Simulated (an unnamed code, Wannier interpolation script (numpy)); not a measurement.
# MgAu: Hall response under strain, part 2 of 2

How sensitive is the Hall response of MgAu to the lattice?

unnamed code; PBE, plane waves, spinors with spin–orbit coupling; Wannier interpolation.

So far. Step 6 (The Wannier set): The run wrote the overlaps, projections and energies for the next step. Step 8 (SCF on spinors, the unnamed code): The run, held to time reversal, converged; its Fermi energy lies at 13.37 eV on this program's zero.

The database entry behind the starting cell differs from later determinations by our own check (0.1 to 0.3 % short, probably kX units), so it need not match the best structure at ambient conditions.

## (9) The Wannier set

Level of this step: PBE plane-wave DFT on spinors with spin-orbit coupling, PAW potentials; Wannier functions (unnamed code).

The Wannier step is made anew for this run.

Trial orbitals: Mg 3s, Mg 3p, Au 6s, Au 6p and Au 5d (26 spinor functions). The windows are counted from the Fermi energy of the run before: outer to 35.8 eV above it, frozen to 3.0 eV.

Contents of input.yaml:

```yaml
crystal:
  lattice:
    - [3.32291819, 0.0, 0.0]
    - [0.0, 3.32291819, 0.0]
    - [0.0, 0.0, 3.32291819]
  atoms:
    - { symbol: Mg, position: [0.5, 0.5, 0.5] }
    - { symbol: Au, position: [0.0, 0.0, 0.0] }
kpoints:
  mp_grid: { grid: [6, 6, 6] }
scf:
  occupations: { method: fermi_dirac, width: 0.05 }
  n_extra_bands: 15
  max_iter: 120
hamiltonian:
  xc: pbe
magnetization:
  noncollinear: true
  spin_orbit: true
checkpoint:
  read: ck
output:
  wannier:
    kmesh: [4, 4, 4]
    projections:
      - { species: Mg, l: s, shell: 3 }
      - { species: Mg, l: p, shell: 3 }
      - { species: Au, l: s, shell: 6 }
      - { species: Au, l: p, shell: 6 }
      - { species: Au, l: d, shell: 5 }
    seedname: w
    disentanglement: { window: [4.48, 49.13], frozen_window: [4.48, 16.37] }
```

Run with:

```console
$ dft run input.yaml --threads 4 --pin off --max-ram 9216MiB --backend cpu --events-out ev --progress --plain --runs-dir out
```

Numbers of over 12 decimals in the logs are rounded to 6 here.

What it wrote:

```text
[...]
Crystal: 2 atoms, lattice volume = 36.691 Å³
Basis set: ecut = 420 eV, 739 PW (Γ)
Bands: 44, of which v1, the nominal top of the filled ones, is band 29 counted from 1 (28 counted from 0)
Symmetry: 48 space group operations + 48 with time reversal
[...]
k-points: 20 of 216
Projection manifold: j_resolved (fully-relativistic pseudo-atomic orbitals)
[...]
k-point 0: bands = [... 25 lower, 9.4003, 10.0790, 10.0790, 17.8094, 17.8094, 18.9008, 18.9008, 18.9008, ... 11 higher]
  k-point 1: bands = [... 25 lower, 9.3678, 9.9708, 9.9708, 15.9154, 15.9154, 18.7514, 18.7514, 19.4710, ... 11 higher]
  k-point 2: bands = [... 25 lower, 9.2428, 9.8589, 9.8589, 12.7654, 12.7654, 20.0402, 20.0402, 20.8880, ... 11 higher]
  k-point 19: bands = [... 25 lower, 10.2753, 14.3744, 14.3744, 15.6202, 15.6202, 15.7896, 15.7896, 15.7896, ... 11 higher]
[key lines of the parts left out:]
SCF converged after 2 iterations
Magnetization: |M| = 0.0000 μB,  M = (+0.0000, +0.0000, +0.0000) μB
Free energy (F): -15111.822787 eV
Fermi energy:    13.365753 eV
```

Elapsed: 6.9 s, on 4 threads of Intel Xeon Platinum 8488C (Sapphire Rapids), shared host; peak memory 0.59 GiB; 20 s of CPU time.

The run warns that some states missed the solver's threshold; the test on the path below shows whether that reached the model.

The run wrote the overlaps, projections and energies for the next step.

## (10) Interpolation on dense meshes

The script again builds its own model from the overlaps and sums it.

Contents of berry.in:

```
seed = w
model = projections
fermi_energy = 13.36573
temperature = 300
threads = 4
electrons = 13
meshes = 28 28 28  64 64 64  96 96 96
reduce_mesh = true
outer_window = 4.48 48.30
frozen_window = 4.48 16.37
subspace_iterations = 15
spread_steps = 150
start = atomic
broadening = 0.2
bands_file = bands.tsv
path = 0 0 0  0 0.5 0  0.5 0.5 0  0 0 0  0.5 0.5 0.5  0 0.5 0
check_window = 1.5
```

Run with:

```console
$ python berry.py berry.in
```

What it wrote:

```text
Wannier interpolation of Berry-phase quantities

 bands 84, functions 26, k-points 64 (4 4 4), neighbours 6
 states in the outer window: 56 to 66; frozen: 12 to 18
 subspace: Omega_I = 22.6511 A^2 after 15 iterations; least singular value of the projections 1.01e-01; spread descent 28 steps; share on the trial orbitals 0.9836
 total spread 37.2142 A^2
   n      centre (A)                     spread (A^2)
   1    1.6615    1.6615    1.6615     1.6208
   2    1.6615    1.6615    1.6615     1.6208
   3    1.6615    1.6615    1.6615     1.7269
   4    1.6615    1.6615    1.6615     1.7269
   5    1.6615    1.6615    1.6615     1.7270
   6    1.6615    1.6615    1.6615     1.7270
[...]
sums are averaged over 96 operations of the point group (48 with time reversal)
 Fermi level of the model for 13 electrons at 300 K: 13.2034 eV (-162 meV from the typed one)

 bands on the path within 1.5 eV of the Fermi level: miss against the run's own, r.m.s. 118.8 meV, largest 323 meV (164 levels)
 model ready after 6 s

 anomalous Hall conductivity at the Fermi level (S/cm)
   mesh            T = 0: yz          zx          xy    |  T: yz          zx          xy       seconds   points summed
   28   28   28          0.0         0.0         0.0  |         0.0         0.0         0.0       7.5     21952
   64   64   64          0.0         0.0         0.0  |         0.0         0.0         0.0       3.5     10560
   96   96   96          0.0         0.0         0.0  |         0.0         0.0         0.0       9.6     29120
 mesh 28 28 28: spin Hall z:xy x:yz y:zx     361.5     361.5     361.5; orbital    -268.1    -268.1    -268.1; Nernst   0.000   0.000   0.000
 mesh 64 64 64: spin Hall z:xy x:yz y:zx     356.0     356.0     356.0; orbital    -268.2    -268.2    -268.2; Nernst   0.000   0.000   0.000
 mesh 96 96 96: spin Hall z:xy x:yz y:zx     359.1     359.1     359.1; orbital    -268.7    -268.7    -268.7; Nernst   0.000   0.000   0.000
 largest part removed by the averaging on the shifted mesh 28 28 28 (noise of model and mesh): ahc 0, shc 14, ohc 13

 at the Fermi level, T = 300 K: states below 13.000, density of states 0.601 /eV a cell
[...]
plasma energies xx yy zz (eV):    8.075    8.075    8.075
[...]
spin Hall conductivity ((hbar/e) S/cm); rows current, columns field
   x         0.0        0.0        0.0
             0.0        0.0      359.1
             0.0     -359.1        0.0
   y         0.0        0.0     -359.1
             0.0        0.0        0.0
           359.1        0.0        0.0
   z         0.0      359.1        0.0
          -359.1        0.0        0.0
             0.0        0.0        0.0
 orbital (atom-centred) Hall conductivity ((hbar/e) S/cm); rows current, columns field
   x         0.0        0.0        0.0
             0.0        0.0     -268.7
             0.0      268.7        0.0
   y         0.0        0.0      268.7
             0.0        0.0        0.0
          -268.7        0.0        0.0
   z         0.0     -268.7        0.0
           268.7        0.0        0.0
             0.0        0.0        0.0
[...]
done after 26 s
```

The job ended after 27 s (4 threads; peak memory 0.26 GiB; 93 s of CPU time).

The model misses the run's bands near the Fermi energy by more than 50 meV r.m.s. or 400 meV, so its sums are not taken as properties.

Read from the output:

```
least singular value of the projections            : 0.1006
miss along the path near the Fermi energy, r.m.s.  : 0.1188 eV
miss along the path near the Fermi energy, largest : 0.3231 eV
```

## (11) Outcome

| Property | Result |
| --- | --- |
| comparison | none obtained |

What this shows: Fewer than two runs gave values that stand (unstrained: the model missed its limits, volume strain +0.030: the model missed its limits and volume strain +0.060: the model missed its limits), so the series gives no comparison.

[Logs and program files are shortened in this print: banners, set-up blocks, solver, clock and traceback lines can be left out without a mark of their own.]

[Logs are printed without paths, hosts, clocks, repeated set-up lines and the standing remarks that a program may print on its own settings, such as how far it seeks lower states.]

[Hosts, paths, dates, database ids (printed as entryN), source tags and the programs' standing remarks are cut or masked in the printed files.]

[Where a cell is said to come from a database of computed structures, the database is the Materials Project.]

[Lattice constants of own cells that a recipe calls measured were typed without a cited source.]
